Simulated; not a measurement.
# The (110) face of CsCl-type AlNi (12-atom slab): surface electronic structure, part 2 of 3

How far below the vacuum do the levels of the (110) face of CsCl-type AlNi (12-atom slab) lie, and where along the normal do they sit?

From the literature, measured:
- Work function, clean surface: 4.81 eV (photoemission low-energy cutoff; clean sputtered and annealed single crystal). “The Static and Dynamic Lattice Changes Induced by Hydrogen Adsorption on NiAl(110)”, 2002, arxiv:cond-mat/0205623.
- Band energy, Sigma4 surface state at Gamma-bar against Fermi level, clean surface: -1.1 eV (ARUPS, normal emission, 17 eV photons; clean single crystal). “The Static and Dynamic Lattice Changes Induced by Hydrogen Adsorption on NiAl(110)”, 2002, arxiv:cond-mat/0205623.

DFT, PBEsol, plane-wave PAW, scalar-relativistic; PAW set soft_1.

So far, work function, upper face (eV): step 2 (relaxing the atoms) 4.88.

## Step 3: Layer-resolved bands, DOS and potential

The main run: bands along the zone's path, each state's share in the top and middle regions, the DOS and the planar potential.

File input.yaml:

```yaml
crystal:
  lattice:
    - [2.881, 0.0, 0.0]
    - [0.0, 4.0743492732, 0.0]
    - [0.0, 0.0, 26.185873183]
  atoms:
    - { symbol: Al, position: [1.0, 0.0, 0.695814688] }
    - { symbol: Ni, position: [0.5, 0.5, 0.6885409441], spin: 1.0 }
    - { symbol: Al, position: [1.0, 0.5, 0.6157211256] }
    - { symbol: Ni, position: [0.5, 0.0, 0.61526713], spin: 1.0 }
    - { symbol: Al, position: [1.0, 0.0, 0.538898352] }
    - { symbol: Ni, position: [0.5, 0.5, 0.538898352], spin: 1.0 }
    - { symbol: Al, position: [1.0, 0.5, 0.461101648] }
    - { symbol: Ni, position: [0.5, 0.0, 0.461101648], spin: 1.0 }
    - { symbol: Al, position: [1.0, 0.0, 0.3842788744] }
    - { symbol: Ni, position: [0.5, 0.5, 0.38473287], spin: 1.0 }
    - { symbol: Al, position: [1.0, 0.5, 0.304185312] }
    - { symbol: Ni, position: [0.5, 0.0, 0.3114590559], spin: 1.0 }
magnetization:
  spin_polarized: true
kpoints:
  mp_grid: { grid: [14, 10, 1] }
scf:
  occupations: { method: fermi_dirac, width: 0.05 }
  n_extra_bands: 11
hamiltonian:
  xc: pbesol
  pseudopotentials: { kind: paw, paw: { folder: soft_1 }, xc_functional: pbe }
output:
  forces: true
  write_potential: true
  volumetric_format: []
  dos:
    projected: true
    de: 0.05
    e_range: [-30, 12]
    method: { smearing: { sigma: 0.15, scheme: gaussian } }
  eigenstates:
    kpoints:
      - [0.5, 0.0, 0.0]
      - [0.45, 0.0, 0.0]
      - [0.4, 0.0, 0.0]
      - [0.35, 0.0, 0.0]
      - [0.3, 0.0, 0.0]
      - [0.25, 0.0, 0.0]
      # [... 28 more points ...]
      - [0.5, 0.125, 0.0]
      - [0.5, 0.0625, 0.0]
    e_range: [-8.0, 4.0]
    unfold:
      supercell_matrix: [[1, 0, 0], [0, 1, 0], [0, 0, 1]]
      layers:
        axis: 3
        edges: [0.151431, 0.422917, 0.423017, 0.576982, 0.577082, 0.848568]
```

Run with:

```
$ dft run input.yaml --threads 4 --pin off --max-ram 11264MiB --backend cpu --events-out ev --progress --plain --runs-dir out
```

Numbers of over 12 decimals in the logs are rounded to 6 here.

What it wrote:

```text
[...]
Crystal: 12 atoms, lattice volume = 307.375 Å³
Basis set: ecut = 420 eV, 6003 PW (Γ), exchange–correlation on 40×60×360 points (8 copies of the dense FFT grid, shifted against one another)
Bands: 74, of which v1, the nominal top of the filled ones, is band 63 counted from 1 (62 counted from 0)
Symmetry: 8 space group operations
[...]
k-points: 48 of 140
[...]
Starting moments: Σ|m| = 6 μB on 6 of 12 sites
[...]
SCF iter   1: F=—  HF=-37974.571174 eV  |F-HF|=—  |Δ(HF+E_count)|=         —  Δρ=5.56e-2 (↑5.56e-2 ↓4.54e-2)  dr2=1.33e1  dr2_m=6.68e0  M=1.269 μB ∫|m|=1.664 μB  β_m=0.30  ethr=3.10e-3  ⟨swp⟩=10.9  Hψ=38496  notcnv=0  defer=8
[...]
SCF iter  14: F=-37982.575368 eV  HF=-37982.575368 eV  |F-HF|=1.55e-9  |Δ(HF+E_count)|=   2.41e-9  Δρ=2.71e-7 (↑2.36e-7 ↓2.71e-7)  dr2=7.32e-10  dr2_m=6.48e-11  M=-0.000 μB ∫|m|=0.000 μB  ethr=2.53e-12  ⟨swp⟩=17.4  Hψ=54442  notcnv=0
SCF 1 converged in 14 iterations: F = -37982.575368 eV  dr2 = 7.32e-10
[...]
NSCF: frozen V_eff on 36 k-points
SCF converged after 14 iterations
Magnetization: -0.0000 μB (63.0000 up, 63.0000 down)
Absolute magnetization: 0.0000 μB (∫|ρ↑−ρ↓|, with the PAW one-centre terms)
[...]
Per-site moments (μB) at R_I (Å): [(-5.817079541128525e-7, 1.032190), (8.905765926193169e-7, 0.985790), (3.1723682793792908e-9, 0.985790), (-3.5568157690201467e-7, 1.016641), (7.190410950601864e-8, 1.016641), (-1.690299026259152e-6, 1.020624), (7.190410956275167e-8, 1.016641), (-1.6902990261411909e-6, 1.020624), (3.1723683005070168e-9, 0.985790), (-3.556815769247165e-7, 1.016641), (-5.817079542960968e-7, 1.032190), (8.905765925441307e-7, 0.985790)]
Free energy (F): -37982.575368 eV
[...]
Internal energy: -37982.531306 eV  (E = F + TS)
E sigma→0 (E₀):  -37982.553337 eV
Entropy (-TS):   -0.044062 eV (-3.672 meV/atom)
Fermi energy:    3.852459 eV
[...]
--- Forces (eV/Å), atoms counted from 1 ---
  atom   1  Al     0.00000000     0.00000000    -0.02034765
  atom   2  Ni    -0.00000000     0.00000000    -0.01339609
  atom   3  Al     0.00000000     0.00000000     0.00222855
  atom   4  Ni     0.00000000     0.00000000     0.02110401
  atom   5  Al     0.00000000     0.00000000    -0.14252871
  atom   6  Ni     0.00000000     0.00000000    -0.02288772
  atom   7  Al    -0.00000000     0.00000000     0.14252871
  atom   8  Ni     0.00000000     0.00000000     0.02288772
  atom   9  Al    -0.00000000     0.00000000    -0.00222855
  atom  10  Ni     0.00000000     0.00000000    -0.02110401
  atom  11  Al    -0.00000000     0.00000000     0.02034765
  atom  12  Ni    -0.00000000     0.00000000     0.01339609
  max |Σ_I F_I| component: 6.94e-18 eV/Å
--- Band table (eV; the first three rows and the last of 96) ---
  k-point 0 ↑: bands = [... 59 lower, 2.5724, 2.6005, 2.6631, 3.3928, 4.3687, 5.6051, 5.7701, 6.1676, ... 7 higher]
  k-point 1 ↑: bands = [... 59 lower, 2.5784, 2.7099, 2.7384, 3.2799, 3.9799, 4.9334, 6.2294, 6.2715, ... 7 higher]
  k-point 2 ↑: bands = [... 59 lower, 2.6028, 2.8538, 2.8636, 3.3688, 3.5464, 4.1314, 5.2220, 6.8342, ... 7 higher]
  k-point 47 ↓: bands = [... 59 lower, 2.8932, 2.9502, 2.9502, 3.2288, 3.2288, 3.3846, 3.3846, 5.6031, ... 7 higher]
```

It took 41 s on 4 threads of Intel Xeon 6975P-C (Granite Rapids), shared host; peak memory 1.9 GiB.

Numbers from this step:

```yaml
free_energy: -37982.5754 eV
energy_at_zero_smearing: -37982.5533 eV
smearing_term_ts: 0.04406 eV
fermi_energy: 3.852 eV
zero_of_energy: Fermi level
share_of_occupied_states_in_no_projected_shell: 0.0147 of the occupied states in the window
dos_at_the_fermi_level: 5.463 states/eV/cell
work_function_upper_face: 4.837 eV
work_function_lower_face: 4.837 eV
```

A(k,E), total, spin up over k along the path and E. Zero: Fermi level.

Values in eV⁻¹, 12 rows by 16 columns, each cell a mean:
```
 2.4  2.7  3.5  3.0  2.6  1.8  1.0  0.6  0.3  1.0  3.3  3.9  3.2  3.3  3.4  2.3
 1.9  2.7  2.8  1.9  2.0  1.1  0.8  1.3  1.9  1.7  1.2  2.2  3.1  2.3  1.4  1.9
 2.0  3.1  2.2  1.4  1.3  1.2  1.4  2.2  2.3  2.1  2.0  1.4  0.8  0.9  2.2  1.7
 4.3  3.1  2.7  1.9  1.8  2.3  3.3  3.1  2.8  2.9  2.9  3.8  3.3  4.9  5.0  4.5
 7.6  5.9  5.3  6.9  7.4  7.4  6.8  6.5  6.2  4.7  3.8  5.6  8.6  8.1  7.5  7.7
 9.2 11.5 12.4 12.5 12.9 13.1 13.2 12.8 12.9 13.7 14.3 13.0 11.3 10.2  9.6  9.1
 5.7  5.7  7.6  8.4  8.0  7.5  7.4  7.6  7.7  8.8  8.9  7.9  8.1  7.3  6.0  5.8
 5.1  5.9  5.4  4.7  4.6  3.8  2.8  2.7  2.6  2.7  3.7  5.4  4.2  4.7  5.0  5.1
 3.6  3.1  1.5  0.9  0.9  2.0  2.1  1.9  2.1  1.7  2.2  2.7  4.5  4.0  3.9  3.6
 2.5  1.4  1.3  1.3  1.2  1.4  1.9  1.6  1.9  1.9  1.8  3.1  4.0  3.6  2.8  2.4
 2.2  1.0  0.8  0.9  1.0  1.1  1.7  1.7  1.3  1.9  2.4  2.2  0.7  1.6  2.7  2.9
 1.1  1.0  0.7  0.9  0.7  0.9  1.3  1.8  1.7  1.9  2.3  0.5  0.2  0.3  0.5  0.8
```
Columns: k along the path (Å⁻¹) from 0 to 3.72 (not evenly spaced); rows upwards: E (eV) from -7.7 to 2.97.

A(k,E), total, spin dn over k along the path and E. Zero: Fermi level.

Values in eV⁻¹, 12 rows by 16 columns, each cell a mean:
```
 2.4  2.7  3.5  3.0  2.6  1.8  1.0  0.6  0.3  1.0  3.3  3.9  3.2  3.3  3.4  2.3
 1.9  2.7  2.8  1.9  2.0  1.1  0.8  1.3  1.9  1.7  1.2  2.2  3.1  2.3  1.4  1.9
 2.0  3.1  2.2  1.4  1.3  1.2  1.4  2.2  2.3  2.1  2.0  1.4  0.8  0.9  2.2  1.7
 4.3  3.1  2.7  1.9  1.8  2.3  3.3  3.1  2.8  2.9  2.9  3.8  3.3  4.9  5.0  4.5
 7.6  5.9  5.3  6.9  7.4  7.4  6.8  6.5  6.2  4.7  3.8  5.6  8.6  8.1  7.5  7.7
 9.2 11.5 12.4 12.5 12.9 13.1 13.2 12.8 12.9 13.7 14.3 13.0 11.3 10.2  9.6  9.1
 5.7  5.7  7.6  8.4  8.0  7.5  7.4  7.6  7.7  8.8  8.9  7.9  8.1  7.3  6.0  5.8
 5.1  5.9  5.4  4.7  4.6  3.8  2.8  2.7  2.6  2.7  3.7  5.4  4.2  4.7  5.0  5.1
 3.6  3.1  1.5  0.9  0.9  2.0  2.1  1.9  2.1  1.7  2.2  2.7  4.5  4.0  3.9  3.6
 2.5  1.4  1.3  1.3  1.2  1.4  1.9  1.6  1.9  1.9  1.8  3.1  4.0  3.6  2.8  2.4
 2.2  1.0  0.8  0.9  1.0  1.1  1.7  1.7  1.3  1.9  2.4  2.2  0.7  1.6  2.7  2.9
 1.1  1.0  0.7  0.9  0.7  0.9  1.3  1.8  1.7  1.9  2.3  0.5  0.2  0.3  0.5  0.8
```
Columns: k along the path (Å⁻¹) from 0 to 3.72 (not evenly spaced); rows upwards: E (eV) from -7.7 to 2.97.

A(k,E), top over k along the path and E. Zero: Fermi level.

Ten even steps from '0' (0.1 eV⁻¹) to '9' (10.6 eV⁻¹), each cell a mean:
```
1111222111120000000000012221211233111
1211112111111000000000111222223221111
1011111011100000000011000012222110011
0112211000000000101110111000000000110
0111210000000000011111101100000001100
2122211000010101111110001110000012222
2222111110001121111111111222122343322
3321122221112222222222222223556543333
5554444567777665555543222235555445555
4556778899999988766677888998887665554
5667887666666778888899999876665666665
4443334443344455566666666655555444444
2222455666553322222222333333433322222
3334433222222111111111112232222233333
3332100000111111111111111122211222233
1121100000001111111110001002333222111
1110100000000011100000110022222211111
1110000000000011001111001112221111111
1100000000000110000000011111001111111
1000000000000001110001101100000001111
0000000000000001101110011000000000000
0000000000000000010001110000000000000
```
Columns: k along the path (Å⁻¹) from 0 to 3.72 (not evenly spaced); rows upwards: E (eV) from -7.7 to 2.97.

A(k,E), middle over k along the path and E. Zero: Fermi level.

Values in eV⁻¹, 12 rows by 16 columns, each cell a mean:
```
1.4 1.5 2.3 2.2 1.7 1.3 0.5 0.3 0.2 0.5 1.9 2.4 1.9 1.5 1.5 1.3
1.2 1.8 2.1 1.6 1.7 0.8 0.4 0.6 0.9 0.8 0.7 1.1 1.6 1.4 0.9 1.3
1.2 2.0 1.5 0.9 0.8 0.8 0.8 1.0 1.0 1.0 1.3 1.0 0.5 0.6 1.6 1.0
2.5 2.0 1.5 1.2 1.2 1.6 2.3 2.4 2.3 2.1 1.8 2.2 1.7 2.6 2.6 2.5
4.4 2.9 2.5 2.7 2.5 2.7 2.6 2.6 2.4 2.0 1.9 3.0 4.7 4.8 4.7 4.7
6.3 7.6 8.0 8.4 9.0 9.0 8.9 8.7 8.6 8.6 8.6 8.1 7.2 6.2 6.0 6.1
3.7 3.9 5.2 5.7 5.5 5.4 5.4 5.5 5.7 6.6 6.2 5.6 6.2 5.7 4.5 3.8
3.4 4.2 4.6 4.2 4.0 3.0 2.2 2.1 2.0 2.1 3.2 4.4 3.1 3.6 3.4 3.3
2.9 2.5 1.2 0.7 0.7 1.5 1.4 1.2 1.3 1.1 1.6 1.8 2.7 2.3 2.9 2.9
1.7 1.1 0.8 0.9 1.0 1.1 1.2 1.1 1.3 1.3 1.0 2.0 3.6 2.9 1.7 1.5
1.7 0.7 0.5 0.4 0.5 0.6 1.2 1.1 0.8 1.1 1.4 2.0 0.7 1.6 2.4 2.4
1.0 0.6 0.5 0.6 0.5 0.6 1.0 1.1 1.0 0.9 2.0 0.5 0.2 0.2 0.4 0.8
```
Columns: k along the path (Å⁻¹) from 0 to 3.72 (not evenly spaced); rows upwards: E (eV) from -7.7 to 2.97.

Peaks of A(k,E) at the labelled points: for each region the eleven nearest the zero at most, each over 6 % of that point's highest, and the highest may be left out; weight and spread sum the levels within three half widths or 0.3 eV, so near peaks share levels. Peaks of the spectral function, the first 40 of 119 rows:

```tsv
point	weight on	E (eV)	A (1/eV)	weight near the peak	rms spread of levels (eV)
X	total	-3.24	7.402	10	0.45
X	total	-2.28	21.34	24	0.318
X	total	-1.8	18.27	26	0.373
X	total	-1.34	16.93	22	0.344
X	total	-1	17.17	18	0.283
X	total	0.24	8.194	6	0.217
X	total	1.38	4.467	4	0.292
X	total	1.98	5.015	6	0.389
X	total	2.32	5.133	6	0.338
X	total	2.78	4.802	6	0.415
X	top	-3.24	2.484	3.295	0.43
X	top	-2.32	8.098	7.655	0.277
X	top	-1.78	5.344	9.214	0.408
X	top	-1.32	6.469	7.518	0.316
X	top	-1.06	6.104	6.914	0.301
X	top	-0.46	3.882	4.481	0.305
X	top	0.24	3.028	2.356	0.222
X	top	1.38	1.422	1.448	0.288
X	top	1.98	1.904	1.939	0.361
X	top	2.3	1.547	2.129	0.363
X	top	2.8	1.805	2.108	0.397
X	middle	-4.1	5.579	4.521	0.177
X	middle	-3.2	2.449	3.241	0.328
X	middle	-2.72	5.065	4.842	0.334
X	middle	-1.82	7.615	7.568	0.268
X	middle	-0.92	5.335	5.85	0.289
X	middle	-0.64	5.52	5.167	0.228
X	middle	0.24	2.136	1.287	0.19
X	middle	1.38	1.622	1.102	0.261
X	middle	2.32	2.045	1.74	0.269
X	middle	2.76	1.199	1.781	0.396
Γ	total	-5.4	3.888	2	0
Γ	total	-3.18	20.89	20	0.233
Γ	total	-2.98	20.86	18	0.159
Γ	total	-1.82	31.01	40	0.306
Γ	total	-1.4	29.47	34	0.254
Γ	total	-0.48	5.804	2	0
Γ	total	0.52	4.272	2	0
Γ	total	1.86	6.662	6	0.236
Γ	total	2.3	5.463	8	0.383
```

The DOS has structure finer than the step of the table below, so its rows give means over 0.5 eV, whole bins alone (the curve runs from -12.8 to 2.73 eV). Peaks (eV: height): total -1.88: 37.5; Ni 3d -1.88: 34.4; Al 3p -3.67: 2.95, -2.88: 2.68, -1.88: 2.03, -0.28: 2.02; Al 3s -8.68: 0.789, -7.47: 0.815, -5.97: 1.36, -5.47: 1.24; Ni 4s -8.68: 0.528, -4.17: 0.495, -2.38: 0.497, -0.68: 0.408.

* holds the states left over by the projection beside any projected weight of its own. DOS against E, zero at the Fermi level; means over each step; values in states/eV/cell:

```tsv
E (eV)	total	Ni 3d	Al 3p	Al 3s	Ni 4s	Ni 4p*
-12.0	0	0	0	0	0	0
-11.5	2.6e-4	0	1.9e-5	1.1e-4	1.3e-4	0
-11.0	0.185	5.8e-5	0.0198	0.0759	0.0884	4.6e-4
-10.5	0.506	5.8e-4	0.0989	0.195	0.210	0.00209
-10.0	0.954	0.00312	0.266	0.346	0.333	0.00619
-9.5	1.07	0.00760	0.373	0.371	0.308	0.00962
-9.0	1.23	0.0162	0.469	0.419	0.311	0.0135
-8.5	1.67	0.0332	0.682	0.564	0.364	0.0213
-8.0	1.70	0.0577	0.728	0.580	0.310	0.0261
-7.5	2.20	0.112	0.934	0.764	0.355	0.0365
-7.0	2.42	0.182	0.996	0.894	0.308	0.0457
-6.5	2.54	0.289	0.989	0.966	0.243	0.0507
-6.0	3.51	0.655	1.29	1.22	0.270	0.0671
-5.5	3.76	1.09	1.24	1.15	0.219	0.0625
-5.0	4.04	1.40	1.40	0.921	0.260	0.0632
-4.5	4.16	1.71	1.47	0.637	0.285	0.0675
-4.0	6.89	3.56	2.24	0.519	0.455	0.110
-3.5	10.2	6.69	2.61	0.384	0.332	0.183
-3.0	13.7	10.6	2.52	0.133	0.121	0.278
-2.5	17.9	15.3	1.63	0.188	0.377	0.325
-2.0	33.4	30.3	1.86	0.306	0.346	0.500
-1.5	24.5	22.4	1.39	0.139	0.172	0.402
-1.0	8.37	6.69	1.18	0.115	0.208	0.177
-0.5	7.94	5.40	1.78	0.194	0.369	0.196
0.0	5.78	3.11	1.84	0.325	0.251	0.258
0.5	4.28	1.72	1.76	0.346	0.154	0.306
1.0	3.21	1.00	1.56	0.236	0.0788	0.328
1.5	2.36	0.579	1.19	0.225	0.122	0.246
2.0	3.35	0.678	1.04	0.556	0.714	0.356
```

Sums over each group's atoms; a table of it gives point samples, which can step over narrow peaks. DOS of the group against E, zero at the Fermi level; 7 of 20 lines; values in states/eV:

```tsv
E (eV)	other layers: Ni 3d	layer 1: Ni 3d	layer 2: Ni 3d	layer 3: Ni 3d	middle: Ni 3d	other layers: Al 3p	layer 3: Al 3p
-11.5	0	0	0	0	0	1.1e-6	0
-11.0	1.7e-5	8.6e-6	8.4e-6	7.1e-6	7.1e-6	0.00640	0.00240
-10.5	2.1e-4	1.0e-4	1.1e-4	7.3e-5	7.3e-5	0.0296	0.0252
-10.0	9.7e-4	3.6e-4	6.1e-4	5.8e-4	5.8e-4	0.0635	0.0725
-9.5	0.00192	8.6e-4	0.00106	0.00162	0.00162	0.0901	0.0845
-9.0	0.00378	0.00174	0.00204	0.00312	0.00312	0.120	0.0848
-8.5	0.00880	0.00358	0.00522	0.00717	0.00717	0.191	0.137
-8.0	0.0161	0.00648	0.00960	0.0131	0.0131	0.230	0.143
-7.5	0.0324	0.0138	0.0186	0.0264	0.0264	0.308	0.182
-7.0	0.0526	0.0206	0.0320	0.0390	0.0390	0.345	0.167
-6.5	0.0793	0.0273	0.0520	0.0583	0.0583	0.297	0.188
-6.0	0.216	0.0744	0.142	0.123	0.123	0.414	0.256
-5.5	0.326	0.101	0.225	0.239	0.239	0.376	0.238
-5.0	0.452	0.156	0.297	0.244	0.244	0.438	0.255
-4.5	0.469	0.161	0.308	0.340	0.340	0.401	0.282
-4.0	0.939	0.251	0.688	0.764	0.764	0.617	0.478
-3.5	1.89	0.624	1.27	1.29	1.29	0.863	0.439
-3.0	3.27	1.17	2.10	2.16	2.16	0.845	0.459
-2.5	4.92	2.33	2.59	2.36	2.36	0.506	0.237
-2.0	9.72	4.60	5.12	6.09	6.09	0.725	0.237
-1.5	9.26	5.80	3.45	2.05	2.05	0.519	0.155
-1.0	2.40	1.53	0.867	0.607	0.607	0.485	0.0847
-0.5	1.70	0.870	0.829	1.03	1.03	0.629	0.258
0.0	0.965	0.526	0.440	0.528	0.528	0.651	0.262
0.5	0.584	0.309	0.275	0.271	0.271	0.630	0.264
1.0	0.369	0.189	0.180	0.140	0.140	0.601	0.202
1.5	0.202	0.114	0.0881	0.0885	0.0885	0.455	0.168
2.0	0.233	0.129	0.104	0.106	0.106	0.375	0.133
2.5	0.249	0.122	0.127	0.124	0.124	0.429	0.134
```

This run's widths, added to any smearing of the DOS itself: Gaussian 0.15 eV, Lorentzian 0.2 eV. Intensity against binding energy, zero at the Fermi level; values in % of the maximum within 13 eV:

```tsv
binding energy (eV)	21.2 eV	150 eV	1486.7 eV	5950 eV	8047.8 eV
-1.0	0.900	0.874	0.894	1.21	1.41
-0.5	1.66	1.60	1.64	2.35	2.78
0.0	8.84	8.09	8.71	15.1	19.1
0.5	20.8	19.9	20.9	32.5	40.1
1.0	27.6	27.9	27.2	32.6	36.1
1.5	74.5	76.7	73.3	71.3	69.9
2.0	96.6	96.4	96.8	98.6	99.3
2.5	54.2	53.8	54.4	62.2	67.1
3.0	38.0	36.8	37.9	40.9	42.4
3.5	25.5	23.5	25.6	39.9	48.6
4.0	15.8	13.4	16.1	37.2	50.3
4.5	9.91	7.45	9.84	29.2	40.7
5.0	9.19	6.02	8.90	31.9	45.3
5.5	8.55	4.79	8.12	33.7	48.2
6.0	7.36	3.37	6.94	35.4	51.6
6.5	5.16	1.95	4.90	29.0	42.9
7.0	4.56	1.49	4.47	29.8	44.8
7.5	3.79	1.13	3.88	28.3	43.0
8.0	2.93	0.810	3.09	23.8	36.5
8.5	2.58	0.649	2.86	23.5	36.3
9.0	1.98	0.483	2.29	19.6	30.4
9.5	1.72	0.395	2.07	18.4	28.7
10.0	1.54	0.334	1.97	18.3	28.7
10.5	0.949	0.221	1.27	11.9	18.7
11.0	0.445	0.136	0.590	5.21	8.18
11.5	-	0.0866	0.168	0.961	1.46
12.0	-	0.0740	0.118	0.540	0.803
12.5	-	0.0654	0.0956	0.382	0.559
```

Maxima picked by a test of local sharpness, so broad peaks and shoulders can be missing; peaks within 0.45 eV of a curve's cut are left out. Valence peaks, by row:

```tsv
photon energy (eV)	binding energy (eV)	height (% of the maximum within 13 eV)	main shell	its share (%)
21.2	1.9	100	Ni 3d	97.19
150	1.9	100	Ni 3d	99.46
1487	1.9	100	Ni 3d	97.81
5950	10	18.46	Ni 4s	63.54
5950	9.35	20.2	Ni 4s	59.24
5950	8.65	26.38	Ni 4s	54.71
5950	7.55	28.41	Al 3s	51.38
5950	6.9	30.85	Al 3s	58.65
5950	6	35.6	Al 3s	64.11
5950	5.4	33.93	Al 3s	61.99
5950	3.65	41.16	Ni 3d	42.24
5950	1.95	100	Ni 3d	81.62
5950	0.65	33.16	Ni 3d	50.83
8048	10	28.96	Ni 4s	66.81
8048	9.35	31.46	Ni 4s	62.72
8048	8.65	40.79	Ni 4s	58.34
8048	7.55	43.22	Ni 4s	49.4
8048	6.9	46.2	Al 3s	56.45
8048	6	51.91	Al 3s	63.37
8048	5.45	48.34	Al 3s	63.53
8048	3.7	52.3	Ni 4s	46.32
8048	1.95	100	Ni 3d	71.62
8048	0.6	40.66	Ni 4s	50.95
```

(Part 2 of 3 ends here.)

[Logs are printed without paths, hosts, clocks, repeated set-up lines and the standing remarks that a program may print on its own settings, such as how far it seeks lower states.]

[Hosts, paths, dates, database ids (printed as entryN), source tags and the programs' standing remarks are cut or masked in the printed files.]

[Maps of the electrostatic potential energy from the program leave out the sawtooth potential of an applied field or a dipole correction, so their vacuum need not be flat; work functions include it.]
